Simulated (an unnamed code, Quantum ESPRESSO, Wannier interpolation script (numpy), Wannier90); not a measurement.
# HfOs: spin Hall conductivity from Wannier functions

Wanted: a Wannier model of HfOs with spin–orbit coupling and its spin Hall conductivity.

Main program and level: unnamed code; PBE, plane waves, spinors with spin–orbit coupling; Wannier interpolation.

## 1. Set-up

It takes space group Pm-3m (No. 221, cubic). The conventional cell has a = 3.239 Å, b = 3.239 Å, c = 3.239 Å, α = 90.00°, β = 90.00°, γ = 90.00°. Hf has 8 Os at 2.81 Å nearest. Os has 8 Hf at 2.81 Å nearest. Farther neighbours are not listed.

Coordinates:

```cif
data_structure
_symmetry_space_group_name_H-M 'P 1'
_symmetry_Int_Tables_number 1
_cell_length_a 3.2390
_cell_length_b 3.2390
_cell_length_c 3.2390
_cell_angle_alpha 90.000
_cell_angle_beta 90.000
_cell_angle_gamma 90.000
_cell_volume 33.98
loop_
_atom_site_label
_atom_site_type_symbol
_atom_site_fract_x
_atom_site_fract_y
_atom_site_fract_z
_atom_site_occupancy
Hf1 Hf 0.00000 0.00000 0.00000 1
Os2 Os 0.50000 0.50000 0.50000 1
```

The cell is taken from the Crystallography Open Database. 

## 2. The state with spin–orbit coupling

Without spin–orbit coupling the spin Hall conductivity of a non-magnetic crystal vanishes, so the run uses two-component states. It also sets the energy scale for the windows of the Wannier step. A path through the zone is solved too, as a test for the model.

Contents of input.yaml:

```yaml
crystal:
  lattice:
    - [3.239, 0.0, 0.0]
    - [0.0, 3.239, 0.0]
    - [0.0, 0.0, 3.239]
  atoms:
    - { symbol: Hf, position: [0.0, 0.0, 0.0] }
    - { symbol: Os, position: [0.5, 0.5, 0.5] }
kpoints:
  mp_grid: { grid: [7, 7, 7] }
  band_path:
    path:
      - [0.0, 0.0, 0.0]
      - [0.0, 0.5, 0.0]
      - [0.5, 0.5, 0.0]
      - [0.0, 0.0, 0.0]
      - [0.5, 0.5, 0.5]
      - [0.0, 0.5, 0.0]
    npoints: 15
scf:
  occupations: { method: fermi_dirac, width: 0.05 }
  n_extra_bands: 26
  max_iter: 120
hamiltonian:
  xc: pbe
magnetization:
  noncollinear: true
  spin_orbit: true
output:
  write_bands: true
  eigenvalues: true
checkpoint:
  write: ck
```

Run with:

```console
$ dft run input.yaml --threads 2 --pin off --max-ram 6144MiB --backend cpu --events-out ev --progress --plain --runs-dir out
```

Numbers of over 12 decimals in the logs are rounded to 6 here.

The log of the run:

```text
scf.n_extra_bands = 26 over 42 filled bands (N_el = 42.0): the run solves 68 bands
Engine: dft, aarch64-unknown-linux-gnu
Pseudopotentials: kind: paw_fr
Pseudopotential: Hf, paw_fr, valence charge 26, recommended cutoff 420 eV (normal), Hf.paw#standard-fr
Pseudopotential: Os, paw_fr, valence charge 16, recommended cutoff 420 eV (normal), Os.paw#standard-fr
Functional definition: PBE
  parameter kappa = 0.804
  parameter beta = 0.066725
  exchange = pbe_x(kappa = kappa, mu = beta*pi^2/3)
  correlation = pbe_c(beta = beta)
non-collinear run that drives no moment, with spin-orbit: no starting moment large enough to seed its density (crystal.atoms[].spin), no starting occupations that ask for one, no magnetisation constraint and no magnetic field, so the semilocal B_xc is pinned to zero
Crystal: 2 atoms, lattice volume = 33.981 Å³
Basis set: ecut = 420 eV, 691 PW (Γ)
Bands: 68, of which v1, the nominal top of the filled ones, is band 42 counted from 1 (41 counted from 0)
Symmetry: 48 space group operations + 48 with time reversal
Magnetic group: BNS 221.93 (UNI 1595), of the structure as read, at distance tolerance 3.2e-5 Å
k-points: 20 of 343
Projection manifold: j_resolved (fully-relativistic pseudo-atomic orbitals)
Non-local potential: Hf, projectors of the file, l = 0: 3, l = 1: 4, l = 2: 4, l = 3: 6
Non-local potential: Os, projectors of the file, l = 0: 3, l = 1: 4, l = 2: 4, l = 3: 2
PAW form: soft (Blöchl's): semilocal exchange-correlation on the pseudo side does not see the compensation charge
PAW one-centre angular grid: Hf, 590 points (default); XC on 64 Gauss nodes
PAW one-centre angular grid: Os, 590 points (default); XC on 64 Gauss nodes
Initial density: superposition of atomic densities (chi_scale 0.1, normalization cell, long waves kept (reshape's long-wave potential 0.00 eV rms))
Initial wavefunctions: pseudopotential atomic-orbital guess
Functional: x = pbe(κ = 0.804, μ = 0.219515), c = pbe(β = 0.066725)
SCF iter   1: F=—  HF=-27157.789311 eV  |F-HF|=—  |Δ(HF+E_count)|=         —  Δρ=1.66e-1  dr2=1.68e1  dr2_m=0.00e0 (ungated)  ethr=3.10e-3  |M|=0.00e0 ∫|m|=0.00e0 μB  |m|>n=0.0e0 m-floor=0.0e0 τ_xc=0.0e0  β_m=0.30  ⟨swp⟩=5.3  Hψ=2965  notcnv=0  defer=188
preconditioner: auto → Resta (q_TF=auto, 2.826 Å⁻¹)  ε∞=3.7  [insulator: Δε(μ)=0.255 eV  Ē_g=21.411 eV  σ=0.050 eV  W_gap=0.85  n_scr=18 (ndim 8)  ℏωp=34.9 eV  f_vac=0.000  D(μ)=0.43/eV (n_scr^D=0)  ε∞_Penn≈3.7]
spin=Noncollinear: Resta preconditioning applied to the charge; magnetization (m_x, m_y, m_z) channels mix plain (no charge-response kernel on spin).
SCF iter   2: F=—  HF=-27155.180478 eV  |F-HF|=—  |Δ(HF+E_count)|=    2.61e0  Δρ=3.89e-2  dr2=2.36e-1  dr2_m=0.00e0 (ungated)  ethr=3.10e-3  |M|=0.00e0 ∫|m|=0.00e0 μB  |m|>n=0.0e0 m-floor=0.0e0 τ_xc=0.0e0  β_m=0.31  ⟨swp⟩=2.0  Hψ=1238  notcnv=0  defer=366
SCF iter   3: F=—  HF=-27155.148886 eV  |F-HF|=—  |Δ(HF+E_count)|=   3.16e-2  Δρ=2.55e-2  dr2=7.89e-2  dr2_m=0.00e0 (ungated)  ethr=5.61e-4  |M|=0.00e0 ∫|m|=0.00e0 μB  |m|>n=0.0e0 m-floor=0.0e0 τ_xc=0.0e0  β_m=0.49  ⟨swp⟩=2.1  Hψ=831  notcnv=0  defer=374
SCF iter   4: F=—  HF=-27155.161839 eV  |F-HF|=—  |Δ(HF+E_count)|=   1.30e-2  Δρ=9.78e-3  dr2=1.73e-2  dr2_m=0.00e0 (ungated)  ethr=1.88e-4  |M|=0.00e0 ∫|m|=0.00e0 μB  |m|>n=0.0e0 m-floor=0.0e0 τ_xc=0.0e0  β_m=0.54  ⟨swp⟩=2.0  Hψ=961  notcnv=0  defer=378
SCF iter   5: F=—  HF=-27155.163509 eV  |F-HF|=—  |Δ(HF+E_count)|=   1.67e-3  Δρ=2.02e-3  dr2=8.88e-4  dr2_m=0.00e0 (ungated)  ethr=4.12e-5  |M|=0.00e0 ∫|m|=0.00e0 μB  |m|>n=0.0e0 m-floor=0.0e0 τ_xc=0.0e0  β_m=0.77  ⟨swp⟩=2.0  Hψ=841  notcnv=0  defer=378
SCF iter   6: F=—  HF=-27155.163358 eV  |F-HF|=—  |Δ(HF+E_count)|=   1.50e-4  Δρ=4.85e-4  dr2=6.58e-5  dr2_m=0.00e0 (ungated)  ethr=2.11e-6  |M|=0.00e0 ∫|m|=0.00e0 μB  |m|>n=0.0e0 m-floor=0.0e0 τ_xc=0.0e0  β_m=0.73  ⟨swp⟩=2.0  Hψ=795  notcnv=0  defer=378
SCF iter   7: F=—  HF=-27155.163356 eV  |F-HF|=—  |Δ(HF+E_count)|=   2.68e-6  Δρ=1.26e-4  dr2=6.12e-6  dr2_m=0.00e0 (ungated)  ethr=1.57e-7  |M|=0.00e0 ∫|m|=0.00e0 μB  |m|>n=0.0e0 m-floor=0.0e0 τ_xc=0.0e0  β_m=0.86  ⟨swp⟩=2.0  Hψ=746  notcnv=0  defer=378
SCF iter   8: F=-27155.163356 eV  HF=-27155.163356 eV  |F-HF|=4.04e-8  |Δ(HF+E_count)|=   2.22e-7  Δρ=1.78e-5  dr2=9.50e-8  dr2_m=0.00e0 (ungated)  ethr=2.38e-10  |M|=0.00e0 ∫|m|=0.00e0 μB  |m|>n=0.0e0 m-floor=0.0e0 τ_xc=0.0e0  ⟨swp⟩=8.4  Hψ=3790  notcnv=0
SCF 1 converged in 8 iterations: F = -27155.163356 eV  dr2 = 9.50e-8
  greatest PAW one-centre occupation: 1.000 electrons in one spin orbital (limit 2), on the Os atom at site 1 (counted from 0), in its partial waves of l = 0
NSCF: frozen V_eff on 76 k-points
SCF converged after 8 iterations
Magnetization: |M| = 0.0000 μB,  M = (+0.0000, +0.0000, +0.0000) μB
Absolute magnetization: 0.0000 μB (∫|m|)
  site 0: m = (+0.0000, +0.0000, +0.0000) μB, |m| = 0.0000 μB  (R = 1.16 Å)
  site 1: m = (+0.0000, +0.0000, +0.0000) μB, |m| = 0.0000 μB  (R = 1.16 Å)
Free energy (F): -27155.163356 eV
Harris-Foulkes:  -27155.163356 eV  (|F-HF|=4.04e-8)
Internal energy: -27155.160697 eV  (E = F + TS)
E sigma→0 (E₀):  -27155.162027 eV
Entropy (-TS):   -0.002659 eV (-1.329 meV/atom)
Fermi energy:    23.515444 eV
--- Per-component energies (eV) ---
  E_band       = 42.348710
  E_kinetic    = 989.061971
  E_local      = -5602.368730  (includes V_loc(G=0)·N_el)
  E_nonlocal   = -1254.897810
  E_hartree    = 2624.408242
  E_xc         = -567.868123
  E_vxc        = -552.101714  (∫ρ·V_xc dr)
  E_paw        = -15982.356595  (= ΣΔE_a)
  E_vpaw       = 1213.832254  (= ΣTr[D̂ρ^β])
  E_aug_tail   = -0.000033  (compensation charges beyond the density's cutoff)
  E_ewald      = -7361.139620
  E_smearing   = -0.002659  (= −TS)
  E_closure    = -0.000000  (closes the sum)
  Σ components = -27155.163356   (vs F -27155.163356, Δ=0.00e0)
--- Band table (eV; the first three rows and the last of 20) ---
  k-point 0: bands = [... 38 lower, 22.0332, 22.0332, 22.6373, 22.6373, 26.4032, 26.4032, 26.4032, 26.4032, ... 22 higher]
  k-point 1: bands = [... 38 lower, 22.0976, 22.0976, 22.6672, 22.6672, 25.8019, 25.8019, 26.5580, 26.5580, ... 22 higher]
  k-point 2: bands = [... 38 lower, 22.1778, 22.1778, 22.8912, 22.8912, 24.4479, 24.4479, 25.8495, 25.8495, ... 22 higher]
  k-point 19: bands = [... 38 lower, 21.6825, 21.6825, 21.8971, 21.8971, 24.6993, 24.6993, 24.7975, 24.7975, ... 22 higher]
```

The job ended after 16 s (2 threads of Arm Neoverse V2, shared host; peak memory 0.51 GiB; 31 s of CPU time).

The column dr2 measures how far the density is from self-consistency, as an energy; F and HF (Harris–Foulkes) agree once it is small.

This step gave:

```yaml
fermi_energy: 23.52 eV
```

The run, held to time reversal, converged; its Fermi energy lies at 23.52 eV on this program's zero.

## 3. The Wannier set

Hall sums need up to millions of k-points, far too many to solve directly. Wannier functions carry the Hamiltonian from a coarse mesh to any point. States in the frozen window are kept exactly on the mesh, and the wide outer window gives the s and p orbitals states to project on.

Trial orbitals: Hf 6s, Hf 6p, Hf 5d, Os 6s, Os 6p and Os 5d (36 spinor functions). The windows are counted from the Fermi energy of the run before: outer to 37.6 eV above it, frozen to 3.0 eV.

input.yaml, the sections that differ from step 2:

```yaml
kpoints:
  mp_grid: { grid: [7, 7, 7] }
checkpoint:
  read: ck
output:
  wannier:
    kmesh: [4, 4, 4]
    projections:
      - { species: Hf, l: s, shell: 6 }
      - { species: Hf, l: p, shell: 6 }
      - { species: Hf, l: d, shell: 5 }
      - { species: Os, l: s, shell: 6 }
      - { species: Os, l: p, shell: 6 }
      - { species: Os, l: d, shell: 5 }
    seedname: w
    disentanglement: { window: [14.67, 61.16], frozen_window: [14.67, 26.52] }
# crystal, scf, hamiltonian, magnetization: as in step 2
```

The log of the run:

```text
Hf: the file doesn't list 6p, so it is added from the neutral free atom; the dataset's partial waves leave at most 7.4e-4 of an orbital's norm unspanned inside its sphere
Os: the file doesn't list 6p, so it is added from the neutral free atom; the dataset's partial waves leave at most 5.1e-3 of an orbital's norm unspanned inside its sphere
[...]
Crystal: 2 atoms, lattice volume = 33.981 Å³
Basis set: ecut = 420 eV, 691 PW (Γ)
Bands: 68, of which v1, the nominal top of the filled ones, is band 42 counted from 1 (41 counted from 0)
Symmetry: 48 space group operations + 48 with time reversal
[...]
k-points: 20 of 343
Projection manifold: j_resolved (fully-relativistic pseudo-atomic orbitals)
[...]
Stability of the state it starts from, as read at its close in the noncollinear treatment: not read negative (Ritz values of 1 − χ₀K, real part plus size of imaginary part, from 0.84 to 1.1, by its mixing steps under the symmetry group of the SCF that read it)
[...]
iter 1 solved again at ethr=8.58e-8 eV; its pass at ethr=3.10e-3 eV (dr2=3.60e-5 eV) is discarded
[...]
SCF iter   2: F=-27155.163356 eV  HF=-27155.163356 eV  |F-HF|=3.91e-9  |Δ(HF+E_count)|=   7.98e-7  Δρ=1.15e-5  dr2=2.76e-8  dr2_m=0.00e0 (ungated)  ethr=2.25e-10  |M|=0.00e0 ∫|m|=0.00e0 μB  |m|>n=0.0e0 m-floor=0.0e0 τ_xc=0.0e0  ⟨swp⟩=6.3  Hψ=2282  notcnv=0
SCF 1 converged in 2 iterations: F = -27155.163356 eV  dr2 = 2.76e-8
[...]
NSCF: frozen V_eff on 12 k-points
WARN: eigensolver did not converge (k=10): 2 band(s) unlocked after 20 sweeps at ethr=2.75e-12 eV (storage-precision floor; scheduled 1.00e-12 eV) (lowest unlocked band 66, counted from 0; max residual 9.54e-5 eV among the unlocked bands, 9.54e-5 eV over every band; other slots of this pass that fall short are told together in one closing line; warning suppressed until the next SCF loop or pass starts)
WARN: eigensolver did not converge in 2 slots of this pass, the one above among them; of largest residual over every band (k=11): 2 band(s) unlocked (lowest unlocked band 66, counted from 0; max residual 4.98e-3 eV among the unlocked bands, 4.98e-3 eV over every band); of lowest unlocked band (k=10): band 66
the Wannier pass solved 12 of the 64 points of its mesh, and has the states at the others by symmetry: states obtained by the crystal's operations at points that were solved too leave a residual of 6.44e-13 eV (read by the count's bands and the next), within 5.56e-6 eV
[...]
SCF converged after 2 iterations
Magnetization: |M| = 0.0000 μB,  M = (+0.0000, +0.0000, +0.0000) μB
Absolute magnetization: 0.0000 μB (∫|m|)
  site 0: m = (+0.0000, +0.0000, +0.0000) μB, |m| = 0.0000 μB  (R = 1.16 Å)
  site 1: m = (+0.0000, +0.0000, +0.0000) μB, |m| = 0.0000 μB  (R = 1.16 Å)
Free energy (F): -27155.163356 eV
[...]
Internal energy: -27155.160697 eV  (E = F + TS)
E sigma→0 (E₀):  -27155.162027 eV
Entropy (-TS):   -0.002658 eV (-1.329 meV/atom)
Fermi energy:    23.515403 eV
[...]
--- Band table (eV; the first three rows and the last of 20) ---
  k-point 0: bands = [... 38 lower, 22.0331, 22.0331, 22.6372, 22.6372, 26.4032, 26.4032, 26.4032, 26.4032, ... 22 higher]
  k-point 1: bands = [... 38 lower, 22.0975, 22.0975, 22.6671, 22.6671, 25.8019, 25.8019, 26.5579, 26.5579, ... 22 higher]
  k-point 2: bands = [... 38 lower, 22.1778, 22.1778, 22.8912, 22.8912, 24.4479, 24.4479, 25.8495, 25.8495, ... 22 higher]
  k-point 19: bands = [... 38 lower, 21.6825, 21.6825, 21.8971, 21.8971, 24.6992, 24.6992, 24.7974, 24.7974, ... 22 higher]
```

It took 29 s on 2 threads; peak memory 0.76 GiB; 55 s of CPU time.

The run warns that some states missed the solver's threshold; the test on the path below shows whether that reached the model.

The run wrote the overlaps, projections and energies for the next step.

## 4. Berry-phase sums

The spin Berry curvature peaks sharply where spin–orbit coupling splits states near the Fermi energy, so the sum is repeated on finer meshes, and a temperature smooths the occupation step.

A script picks the subspace from the projections, lowers the spread by a short descent, and takes spin and orbital operators from the orthonormalised projections. Pairs of states closer than 0.02 eV are damped in the spin and orbital sums (the key broadening serves the optics alone). Meshes are rounded to multiples of the Wannier mesh, and the results are averaged over the point group, which imposes its zeros and equalities. The tops of the windows are set anew from the energies on the Wannier mesh. The key l_leaves_out drops the listed p shells from the orbital operator. 

Contents of berry.in:

```
seed = w
model = projections
fermi_energy = 23.51544
temperature = 300
threads = 2
electrons = 12
meshes = 24 24 24  52 52 52  76 76 76
reduce_mesh = true
outer_window = 14.67 60.25
frozen_window = 14.67 26.52
subspace_iterations = 15
spread_steps = 150
start = atomic
l_leaves_out = 2 5  # p shells of the metals
broadening = 0.05
bands_file = bands.tsv
path = 0 0 0  0 0.5 0  0.5 0.5 0  0 0 0  0.5 0.5 0.5  0 0.5 0
check_window = 1.5
```

Run with:

```console
$ python berry.py berry.in
```

The log of the run:

```text
Wannier interpolation of Berry-phase quantities

 bands 102, functions 36, k-points 64 (4 4 4), neighbours 6
 states in the outer window: 60 to 70; frozen: 16 to 20
 subspace: Omega_I = 35.1569 A^2 after 15 iterations; least singular value of the projections 4.43e-02; spread descent 42 steps; share on the trial orbitals 0.9874
 total spread 56.9757 A^2
   n      centre (A)                     spread (A^2)
   1    0.0000    0.0000    0.0000     1.7829
   2    0.0000    0.0000    0.0000     1.7829
   3    0.0000    0.0000    0.0000     2.4369
   4    0.0000    0.0000    0.0000     2.4369
   5    0.0000    0.0000    0.0000     2.4360
   6    0.0000    0.0000    0.0000     2.4360
[...]
sums are averaged over 96 operations of the point group (48 with time reversal)
 Fermi level of the model for 12 electrons at 300 K: 23.7696 eV (+254 meV from the typed one)

 bands on the path within 1.5 eV of the Fermi level: miss against the run's own, r.m.s. 32.1 meV, largest 141 meV (622 levels)
 model ready after 10 s

 anomalous Hall conductivity at the Fermi level (S/cm)
   mesh            T = 0: yz          zx          xy    |  T: yz          zx          xy       seconds   points summed
   24   24   24          0.0         0.0         0.0  |         0.0         0.0         0.0      16.3     13824
   52   52   52          0.0         0.0         0.0  |         0.0         0.0         0.0       6.4      5376
   76   76   76          0.0         0.0         0.0  |         0.0         0.0         0.0      16.8     14080
 mesh 24 24 24: spin Hall z:xy x:yz y:zx      92.8      92.8      92.8; orbital    3174.7    3174.7    3174.7; Nernst   0.000   0.000   0.000
 mesh 52 52 52: spin Hall z:xy x:yz y:zx      83.7      83.7      83.7; orbital    3192.2    3192.2    3192.2; Nernst   0.000   0.000   0.000
 mesh 76 76 76: spin Hall z:xy x:yz y:zx      82.5      82.5      82.5; orbital    3207.1    3207.1    3207.1; Nernst   0.000   0.000   0.000
 largest part removed by the averaging on the shifted mesh 24 24 24 (noise of model and mesh): ahc 0, shc 23, ohc 141

 at the Fermi level, T = 300 K: states below 12.000, density of states 0.267 /eV a cell
[...]
plasma energies xx yy zz (eV):    4.030    4.030    4.030
[...]
spin Hall conductivity ((hbar/e) S/cm); rows current, columns field
   x         0.0        0.0        0.0
             0.0        0.0       82.5
             0.0      -82.5        0.0
   y         0.0        0.0      -82.5
             0.0        0.0        0.0
            82.5        0.0        0.0
   z         0.0       82.5        0.0
           -82.5        0.0        0.0
             0.0        0.0        0.0
 orbital (atom-centred) Hall conductivity ((hbar/e) S/cm); rows current, columns field
   x         0.0        0.0        0.0
             0.0        0.0     3207.1
             0.0    -3207.1        0.0
   y         0.0        0.0    -3207.1
             0.0        0.0        0.0
          3207.1        0.0        0.0
   z         0.0     3207.1        0.0
         -3207.1        0.0        0.0
             0.0        0.0        0.0
[...]
done after 49 s
```

Run time: 49 s. Hardware: 2 threads; peak memory 0.36 GiB; 92 s of CPU time.

The model's Fermi energy had to move by over 0.25 eV to hold the electrons, so its sums are not taken as properties.

This step gave:

* least singular value of the projections: 0.04426
* miss along the path near the Fermi energy, r.m.s.: 0.03212 eV
* miss along the path near the Fermi energy, largest: 0.1415 eV

## 5. What came out

```
Hall conductivities : none obtained
```

No Hall value is taken from this chain: the model's Fermi energy moved too far, as told above.

[Logs and program files are shortened in this print: banners, set-up blocks, solver, clock and traceback lines can be left out without a mark of their own.]

[Logs are printed without paths, hosts, clocks, repeated set-up lines and the standing remarks that a program may print on its own settings, such as how far it seeks lower states.]

[Hosts, paths, dates, database ids (printed as entryN), source tags and the programs' standing remarks are cut or masked in the printed files.]

[Where a cell is said to come from a database of computed structures, the database is the Materials Project.]

[Lattice constants of own cells that a recipe calls measured were typed without a cited source.]

[This study's Quantum ESPRESSO runs used version 7.5.]
